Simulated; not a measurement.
**LaRhO3 (Pnma): spin-orbit coupling beyond the local functionals**

Wanted: gaps of LaRhO3 (Pnma) with and without spin-orbit coupling, with cost.

Main program and level: unnamed code; density functionals with and without spin-orbit coupling, plane waves, PAW.

### Step 1. Set-up

The structure is orthorhombic, space group Pnma (No. 62). Conventional cell: a = 5.700 Å, b = 7.897 Å, c = 5.524 Å, α = 90.00°, β = 90.00°, γ = 90.00°. Nearest to La lie 8 O at 2.37 to 2.75 Å. Rh has 6 O at 2.04 to 2.07 Å nearest. O has 2 Rh at 2.05 to 2.07 Å and 3 La at 2.40 to 2.75 Å nearest. Nearest to O lie 2 Rh at 2.04 Å and 2 La at 2.37 to 2.48 Å. Farther neighbours and most contacts between anions are not listed.

The cell and positions come from the Crystallography Open Database and are kept as given unless a step says otherwise. Spin-orbit coupling is left out unless a step names it. The default PAW set here is soft_2. Its files were made with PBE.

### Step 2. HSE06, 2×2×2 mesh

This step: DFT, HSE06, plane waves, PAW.

input.yaml

```yaml
crystal:
  lattice:
    - [5.7005, 0.0, 0.0]
    - [0.0, 7.8968, 0.0]
    - [0.0, 0.0, 5.5242]
  atoms:
    - { symbol: La, position: [0.44296, 0.25, 0.51397] }
    - { symbol: La, position: [0.05704, 0.75, 0.01397] }
    - { symbol: La, position: [0.94296, 0.25, 0.98603] }
    - { symbol: La, position: [0.55704, 0.75, 0.48603] }
    - { symbol: Rh, position: [0.0, 0.0, 0.5] }
    - { symbol: Rh, position: [0.5, 0.0, 0.0] }
    - { symbol: Rh, position: [0.5, 0.5, 0.0] }
    - { symbol: Rh, position: [0.0, 0.5, 0.5] }
    - { symbol: O, position: [0.2022, 0.0475, 0.803] }
    - { symbol: O, position: [0.2978, 0.9525, 0.303] }
    - { symbol: O, position: [0.7022, 0.4525, 0.697] }
    - { symbol: O, position: [0.7978, 0.5475, 0.197] }
    - { symbol: O, position: [0.7978, 0.9525, 0.197] }
    - { symbol: O, position: [0.7022, 0.0475, 0.697] }
    - { symbol: O, position: [0.2978, 0.5475, 0.303] }
    - { symbol: O, position: [0.2022, 0.4525, 0.803] }
    - { symbol: O, position: [0.0204, 0.25, 0.4082] }
    - { symbol: O, position: [0.4796, 0.75, 0.9082] }
    - { symbol: O, position: [0.5204, 0.25, 0.0918] }
    - { symbol: O, position: [0.9796, 0.75, 0.5918] }
kpoints:
  mp_grid: { grid: [2, 2, 2] }
  band_path:
    path:
      - [0.0, 0.0, 0.0]
      - [0.5, 0.0, 0.0]
      - [0.5, 0.5, 0.0]
      - [0.0, 0.5, 0.0]
      - [0.0, 0.0, 0.5]
      - [0.5, 0.0, 0.5]
      - [0.5, 0.5, 0.5]
      - [0.0, 0.5, 0.5]
      - [0.0, 0.3, 0.0]
    npoints: 1
hamiltonian:
  xc: hse06
scf:
  occupations: { method: fixed }
  n_extra_bands: 10
output:
  eigenvalues: true
```

Launch:

```sh
$ dft run input.yaml --threads 24 --pin off --max-ram 82944MiB --backend cuda --events-out ev --progress --plain --runs-dir out --devices 1 --max-vram 78GiB
```

Numbers of over 12 decimals in the logs are rounded to 6 here.

Output:

```text
scf.n_extra_bands = 10 over 92 filled bands (N_el = 184.0): the run solves 102 bands
exact exchange: scf.exx.singularity resolves to wigner_seitz, which cuts the screened interaction at the faces of the exchange supercell's Wigner-Seitz cell, so that each pair interacts once, at the shortest of its separations (the periodic images that this leaves out come, for a point-like exchange hole, to about 0.001 eV on a filled level). The cut falls within the interaction's reach, and what an exchange supercel [...]
GPUs: using 1 of 1 available (devices: 1).
Engine: dft, aarch64-unknown-linux-gnu
Pseudopotentials: kind: paw
Pseudopotential: La, paw, valence charge 11, recommended cutoff 420 eV (normal), La.paw
Pseudopotential: Rh, paw, valence charge 17, recommended cutoff 420 eV (normal), Rh.paw
Pseudopotential: O, paw, valence charge 6, recommended cutoff 420 eV (normal), O.paw
Functional definition: HSE06
  parameter a = 0.25
  parameter omega = 0.11/bohr
  exchange = pbe_x - a*pbe_x_sr(omega) + a*exact_x_sr(omega)
  correlation = pbe_c
davidson cushion auto → on  (no smearing: the cushion is to keep the highest requested band from converging to the state above it; pin scf.eigensolver.cushion to override)
[...]
Crystal: 20 atoms, lattice volume = 248.676 Å³
Basis set: ecut = 420 eV, 4875 PW (Γ)
Bands: 102, of which v1, the nominal top of the filled ones, is band 92 counted from 1 (91 counted from 0)
Symmetry: 8 space group operations
Space group: Pnma (ITA 62), of the structure as read, at distance tolerance 6.3e-5 Å
k-points: 8
Non-local potential: La, projectors of the file, l = 0: 3, l = 1: 2, l = 2: 2, l = 3: 3
Non-local potential: Rh, projectors of the file, l = 0: 3, l = 1: 2, l = 2: 2, l = 3: 1
Non-local potential: O, projectors of the file, l = 0: 2, l = 1: 2, l = 2: 1
PAW form: soft (Blöchl's): semilocal exchange-correlation on the pseudo side does not see the compensation charge
PAW frozen core: La, regenerated for the run's functional, and the local potential with it (the file was generated under x = pbe(κ = 0.804, μ = 0.219515), c = pbe(β = 0.066725))
PAW frozen core: Rh, regenerated for the run's functional, and the local potential with it (the file was generated under x = pbe(κ = 0.804, μ = 0.219515), c = pbe(β = 0.066725))
PAW frozen core: O, regenerated for the run's functional, and the local potential with it (the file was generated under x = pbe(κ = 0.804, μ = 0.219515), c = pbe(β = 0.066725))
PAW one-centre angular grid: La, 590 points (default); XC on 64 Gauss nodes
PAW one-centre angular grid: Rh, 590 points (default); XC on 64 Gauss nodes
PAW one-centre angular grid: O, 110 points (default); XC on 96 Gauss nodes
Initial density: superposition of atomic densities (neutral atoms: chi_scale 0, normalization atom), corrected by the library's trained network
Initial wavefunctions: pseudopotential atomic-orbital guess
[...]
Functional: x = pbe(κ = 0.804, μ = 0.219515), c = pbe(β = 0.066725), warm-up for x = pbe(κ = 0.804, μ = 0.219515) + 0.25 (exact − pbe) at short range (hse, ω = 0.207870 Å⁻¹), c = pbe(β = 0.066725); HSE06 as pw.x's `hse` composes it (authors' and Libxc's form: `xc: wpbeh`)
[...]
hybrid outer 1: dexx = +4.552e-1 eV, tail = 1.70e-3 eV
[...]
SCF 3 converged in 8 iterations: F = -57458.935186 eV  dr2 = 1.64e-8
hybrid outer 2: dexx = +3.097e-4 eV, tail = 2.06e-6 eV, Δε = 1.75e-2 eV (about 6.49e-4 eV left of the loop's levels)
[...]
SCF 4 converged in 2 iterations: F = -57458.935206 eV  dr2 = 8.95e-8
hybrid outer 3: dexx = +2.640e-7 eV, tail = 1.97e-7 eV, Δε = 7.45e-4 eV (about 2.73e-4 eV left of the loop's levels)
[...]
E sigma→0 (E₀):  -57458.935206 eV
Fermi energy:    12.747754 eV
--- Per-component energies (eV) ---
  E_band       = -960.655286
  E_kinetic    = 5176.437463
  E_local      = -13721.856380  (includes V_loc(G=0)·N_el)
  E_nonlocal   = 2358.843681
  E_hartree    = 5103.173350
  E_xc         = -1870.552901
  E_vxc        = -2256.436654  (∫ρ·V_xc dr)
  E_exx        = -572.723320  (= α·E_x^exact, valence–valence)
  E_paw        = -37824.852387  (= ΣΔE_a)
  E_vpaw       = -1578.562083  (= ΣTr[D̂ρ^β])
  E_aug_tail   = 0.034007  (compensation charges beyond the density's cutoff)
  E_ewald      = -16104.363323
  E_core_change = -3.075396  (= ΣΔE_core)
  E_smearing   = -0.000000  (= −TS)
  E_closure    = -0.000000  (closes the sum)
  Σ components = -57458.935206   (vs F -57458.935206, Δ=0.00e0)
--- Band table (eV; the first three rows and the last of 8) ---
  k-point 0: bands = ["-70.1502", "-70.1501", "-70.1500", "-70.1499", "-36.6701", "-36.6699", "-36.6655", "-36.6654", "-36.6526", "-36.6517", "-36.6493", "-36.6486", "-36.6313", "-36.6290", "-36.6289", "-36.6269", "-20.3930", "-20.3237", "-20.2487", "-20.2011", "-8.1228", "-7.5889", "-7.5059", "-7.5004", "-7.4195", "-7.3971", "-7.0329", "-7.0263", "-6.8511", "-6.8050", "-6.6256", "-6.5738", "-3.1610", "-3.1114", "-3. [...]
  k-point 1: bands = ["-70.1501", "-70.1501", "-70.1500", "-70.1500", "-36.6698", "-36.6698", "-36.6653", "-36.6653", "-36.6507", "-36.6507", "-36.6500", "-36.6500", "-36.6303", "-36.6303", "-36.6281", "-36.6281", "-20.3214", "-20.3214", "-20.2582", "-20.2582", "-7.8923", "-7.8923", "-7.5927", "-7.5927", "-7.3071", "-7.3071", "-7.0491", "-7.0491", "-6.9258", "-6.9258", "-6.7487", "-6.7487", "-3.0074", "-3.0074", "-2. [...]
  k-point 2: bands = ["-70.1501", "-70.1501", "-70.1499", "-70.1499", "-36.6677", "-36.6677", "-36.6676", "-36.6676", "-36.6522", "-36.6522", "-36.6489", "-36.6489", "-36.6301", "-36.6301", "-36.6280", "-36.6280", "-20.3586", "-20.3586", "-20.2250", "-20.2250", "-7.8017", "-7.8017", "-7.4816", "-7.4816", "-7.4506", "-7.4506", "-7.0222", "-7.0222", "-6.7750", "-6.7750", "-6.7400", "-6.7400", "-3.0811", "-3.0811", "-3. [...]
  k-point 7: bands = ["-70.1500", "-70.1500", "-70.1500", "-70.1500", "-36.6677", "-36.6677", "-36.6677", "-36.6677", "-36.6506", "-36.6506", "-36.6506", "-36.6506", "-36.6289", "-36.6289", "-36.6289", "-36.6289", "-20.2881", "-20.2881", "-20.2881", "-20.2881", "-7.9458", "-7.9458", "-7.9458", "-7.9458", "-7.0676", "-7.0676", "-7.0676", "-7.0676", "-6.7659", "-6.7659", "-6.7659", "-6.7659", "-2.8740", "-2.8740", "-2. [...]
```

The job ended after 14 s (1 × NVIDIA GB200 (shared by 2 runs) with 24 threads of Arm Neoverse V2, shared host; peak memory 1.7 GiB).

This step gave:

- gap: 2.126 eV
- valence top at: Γ
- conduction bottom at: Γ
- least direct gap: 2.126 eV
- exact-exchange fraction: 0.25

The gap is direct, at Γ.

### Step 3. HSE06+SOC, 2×2×2 mesh

Spin-orbit coupling can split or shift the edges; a non-collinear run measures by how much.

This step: DFT, HSE06 with spin-orbit coupling, plane waves, PAW.

Changes to input.yaml since step 2:

```diff
@@ -43,4 +43,7 @@
 scf:
-  occupations: { method: fixed }
-  n_extra_bands: 10
+  occupations: { method: fermi_dirac, width: 0.02 }
+  n_extra_bands: 20
+magnetization:
+  noncollinear: true
+  spin_orbit: true
 output:
```

Output:

```text
[...]
GPUs: using 1 of 1 available (devices: 1).
[...]
non-collinear run that drives no moment, with spin-orbit: no starting moment large enough to seed its density (crystal.atoms[].spin), no starting occupations that ask for one, no magnetisation constraint and no magnetic field, so the semilocal B_xc is pinned to zero
[...]
Crystal: 20 atoms, lattice volume = 248.676 Å³
Basis set: ecut = 420 eV, 4875 PW (Γ)
Bands: 204, of which v1, the nominal top of the filled ones, is band 184 counted from 1 (183 counted from 0)
Symmetry: 8 space group operations + 8 with time reversal
[...]
k-points: 8
Projection manifold: j_resolved (fully-relativistic pseudo-atomic orbitals)
[...]
hybrid outer 1: dexx = +4.631e-1 eV, tail = 2.16e-3 eV
[...]
SCF 3 converged in 7 iterations: F = -57449.039839 eV  dr2 = 7.77e-9
[...]
SCF 4 converged in 2 iterations: F = -57449.039841 eV  dr2 = 6.15e-8
[...]
```

Elapsed: 49 s, on 1 × NVIDIA GB200 (shared by 2 runs) with 24 threads; peak memory 3.9 GiB; 8.7 min of CPU time.

This step gave:

| Item | Value |
| --- | --- |
| gap | 2.109 eV |
| valence top at | Γ |
| conduction bottom at | Γ |
| least direct gap | 2.109 eV |
| exact-exchange fraction | 0.25 |

The gap stands −0.02 eV against HSE06.

### Step 4. Together

Times are wall times on 1 × NVIDIA GB200 (shared by 2 runs) with 24 threads of Arm Neoverse V2, shared host, good to a factor of about two.

```csv
level,gap (eV),with coupling (eV),change (eV),time,with coupling
HSE06,2.13,2.11,−0.02,14 s,49 s
```

### Step 5. Outcome

```json
{
  "HSE06": "2.13 eV",
  "HSE06+SOC": "2.11 eV"
}
```

Spin-orbit coupling changes the gap by −0.02 eV and the least direct gap by −0.02 eV. The runs have no spin polarisation. For a closed low-spin shell that is the natural state; where a d or f shell is open it is a constraint, and the gap is then not the crystal's own.

[Paths, hosts, dates, memory and timing lines, banners, echoed tables and standing remarks are left out of the program output.]

[Logs are printed without paths, hosts, clocks, repeated set-up lines and the standing remarks that a program may print on its own settings, such as how far it seeks lower states.]

[Runs of the session that timed out or met a known fault of the program may be left out.]

[Cells called generated may have been cut or substituted from an entry of the Crystallography Open Database or the Materials Project.]

[Hosts, paths, dates, database ids (printed as entryN), source tags and the programs' standing remarks are cut or masked in the printed files.]
